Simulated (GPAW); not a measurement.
# Optical response of MnO2 (Pyrolusite), part 2 of 2

Aim: the dielectric function of MnO2 (Pyrolusite), and the optical constants that follow from it.

GPAW 26.7.0; DFT, PBE, plane-wave PAW (GPAW data sets), scalar-relativistic, RPA, optical limit.

So far. Step 2 (Ground state): There are states at the Fermi level within the smearing, so the occupations stay smeared and the carriers get a Drude term.

### 4. Dielectric function, RPA (continued)

Sum at mesh points, not converged in k. Table of Im ε by photon energy; read off at these points:

```csv
photon energy (eV),E ∥ x,E ∥ z
1.0,1.38,1.62
2.0,7.61,7.64
2.2,8.27,7.78
3.0,7.26,8.70
4.0,6.60,8.67
4.2,6.66,9.16
5.0,6.63,7.65
6.0,4.87,6.50
7.0,3.31,5.80
8.0,1.66,2.53
9.0,1.15,1.14
10.0,0.885,0.707
11.0,0.786,0.507
12.0,1.01,0.760
13.0,1.10,0.729
14.0,1.34,0.990
15.0,1.31,1.21
16.0,1.47,1.55
17.0,1.40,1.94
18.0,1.52,1.94
19.0,1.69,1.89
20.0,1.86,1.70
21.0,1.73,1.62
```

Values under 1 per cm are given as 1; sum at mesh points, not converged in k. The absorption coefficient by photon energy:

```csv
photon energy (eV),E ∥ x (1/cm),E ∥ z (1/cm)
0.5,5509,6230
1.0,21171,23312
1.5,91527,88689
2.0,2.3e5,2.2e5
2.5,3.6e5,3.3e5
3.0,4.1e5,4.4e5
3.5,5.2e5,5.6e5
4.0,5.8e5,6.7e5
4.5,6.8e5,8.4e5
5.0,8.2e5,8.9e5
5.5,9.2e5,1.0e6
6.0,9.6e5,1.1e6
6.5,1.1e6,1.3e6
7.0,1.1e6,1.4e6
7.5,1.0e6,1.5e6
8.0,8.9e5,1.4e6
8.5,7.5e5,1.2e6
9.0,6.6e5,1.1e6
9.5,5.8e5,9.0e5
10.0,5.1e5,7.2e5
10.5,4.3e5,5.2e5
11.0,4.1e5,3.7e5
11.5,4.2e5,3.4e5
12.0,5.1e5,4.3e5
12.5,5.2e5,4.6e5
13.0,5.9e5,4.3e5
13.5,6.0e5,4.5e5
14.0,7.4e5,5.6e5
14.5,7.3e5,5.9e5
15.0,7.7e5,6.9e5
15.5,8.8e5,7.8e5
16.0,9.7e5,9.3e5
16.5,9.1e5,1.0e6
17.0,9.6e5,1.2e6
17.5,1.0e6,1.3e6
18.0,1.1e6,1.4e6
18.5,1.2e6,1.6e6
19.0,1.3e6,1.7e6
19.5,1.4e6,1.6e6
20.0,1.6e6,1.6e6
20.5,1.7e6,1.7e6
21.0,1.7e6,1.7e6
```

Sum at mesh points, not converged in k. The reflectivity at normal incidence by photon energy; read off at these points:

```csv
photon energy (eV),E ∥ x (%),E ∥ z (%)
1.0,28.8,31.1
2.0,33.8,34.9
3.0,30.3,33.7
4.0,29.0,33.8
5.0,31.3,34.1
6.0,31.1,33.4
6.7,35.3,38.3
7.0,34.4,40.6
7.6,34.1,49.3
8.0,29.3,48.4
9.0,14.8,45.8
10.0,6.87,27.6
11.0,3.14,5.46
12.0,4.33,2.94
13.0,4.90,2.61
14.0,6.42,4.21
15.0,6.22,5.63
16.0,7.67,7.72
17.0,6.96,10.5
18.0,7.89,11.4
19.0,9.25,14.6
20.0,11.8,13.3
21.0,13.5,14.3
```

Sum at mesh points, not converged in k. Im ε, E ∥ x against photon energy; read off at these points:

```csv
photon energy (eV),without local fields,with local fields
0.50,0.676,0.669
1.00,1.41,1.38
1.50,4.27,4.21
2.00,7.82,7.61
2.24,8.68,8.30
2.32,8.70,8.29
2.50,8.47,8.08
3.00,7.49,7.26
3.50,7.34,7.15
4.00,6.83,6.60
4.50,6.38,6.26
5.00,6.76,6.63
5.50,5.85,5.74
6.00,5.03,4.87
6.50,4.75,4.58
7.00,3.43,3.31
7.50,2.28,2.42
8.00,1.54,1.66
8.50,1.18,1.32
9.00,1.03,1.15
9.50,0.906,1.01
10.00,0.757,0.885
10.50,0.677,0.790
11.00,0.699,0.786
11.50,0.831,0.843
12.00,1.02,1.01
12.50,1.03,1.01
13.00,1.14,1.10
13.50,1.19,1.13
14.00,1.42,1.34
14.50,1.36,1.25
15.00,1.49,1.31
15.50,1.65,1.47
16.00,1.58,1.47
16.50,1.45,1.33
17.00,1.59,1.40
17.50,1.65,1.43
18.00,1.78,1.52
18.50,1.89,1.57
19.00,2.12,1.69
19.50,2.27,1.83
19.57,2.28,1.84
20.00,2.22,1.86
20.50,1.98,1.84
21.00,1.76,1.73
```

The loss function −Im 1/ε at q → 0 has structure finer than the step of the table below, so its rows give means over 1 eV, whole bins alone (the curve runs from 0.305 to 21.2 eV). Peaks (eV: height): E ∥ x 9.5: 0.888; E ∥ z 10.4: 1.64.

Sum at mesh points, not converged in k. The loss function −Im 1/ε at q → 0 by energy loss; means over each step:

```csv
energy loss (eV),E ∥ x,E ∥ z
1,0.0134,0.0121
2,0.0493,0.0394
3,0.0915,0.0694
4,0.124,0.0928
5,0.149,0.126
6,0.198,0.150
7,0.275,0.158
8,0.531,0.226
9,0.840,0.470
10,0.797,1.26
11,0.488,1.09
12,0.368,0.496
13,0.351,0.391
14,0.356,0.320
15,0.358,0.302
16,0.407,0.320
17,0.399,0.349
18,0.400,0.396
19,0.405,0.490
20,0.450,0.548
```

At chosen wavelengths:

```csv
wavelength (nm),n x,k x,R (%) x,1/α x,n z,k z,R (%) z,1/α z
1550,3.21,0.150,27.7,823 nm,3.42,0.170,30.1,724 nm
1064,3.39,0.301,30.0,281 nm,3.58,0.320,32.1,265 nm
800,3.49,0.657,32.2,97 nm,3.68,0.632,34.0,101 nm
532,3.05,1.358,33.1,31 nm,3.37,1.198,34.4,35 nm
450,2.72,1.335,30.3,27 nm,3.12,1.417,34.2,25 nm
405,2.68,1.377,30.5,23 nm,2.99,1.462,33.8,22 nm
248,2.04,1.623,31.3,12 nm,2.16,1.766,34.1,11 nm
```

A polished face would reflect 34 % of daylight and look grey (CIE x = 0.317, y = 0.334 under D65).

### 5. What came out

**Reading.** At this level (PBE, RPA) MnO2 is a metal. The mesh is too coarse to trust the carriers' weight, the reflectivity or the colour to better than tens of per cent. A polished face would reflect 34 % of daylight and look grey (CIE x = 0.317, y = 0.334 under D65). The carriers' damping of 0.05 eV is typed, not computed; it shapes the response at the lowest energies. The magnetic state comes from one start and need not be the lowest. The curves end at 21 eV, about where the summed bands run out. In this version of GPAW the matrix elements of the optical limit are incomplete, which can lower ε − 1 by up to a tenth where first-row anions or d states rule, and shift it by more in d metals. GPAW's carrier term has the form −ωp²/(ω + i·rate)², which damps like twice the rate and fails at low energy, so the curves leave the lowest energies out. The sum runs over mesh points 0.18 Å⁻¹ apart with no interpolation, so peaks are partly noise of the mesh, and the Drude plasma energy, a sum over the Fermi surface, isn't converged. Besides steps told in other documents, this task had 1 step that the program refused or didn't finish; those not told in a step above aren't shown.

Measured cost of the runs behind these results (GPAW, PBE, MnO2, 6 atoms, cutoff 450 eV), all on 1 thread of Arm Neoverse V2, shared host:

| run | k-mesh | local-field cutoff | wall time |
| --- | --- | --- | --- |
| SCF | 5×5×8 | – | 98 s |
| states at fixed density | 8×8×14 | – | 5.8 min |
| dielectric function | 8×8×14 | 50 eV | 1.8 min |

Each time is that of one step. Some steps read the files of earlier runs, which need not all be listed here.

[Machine, clock and banner lines and Python warnings are left out of the logs.]

[Logs are printed without paths, hosts, clocks, repeated set-up lines and the standing remarks that a program may print on its own settings, such as how far it seeks lower states.]

[Hosts, paths, dates, database ids (printed as entryN), source tags and the programs' standing remarks are cut or masked in the printed files.]
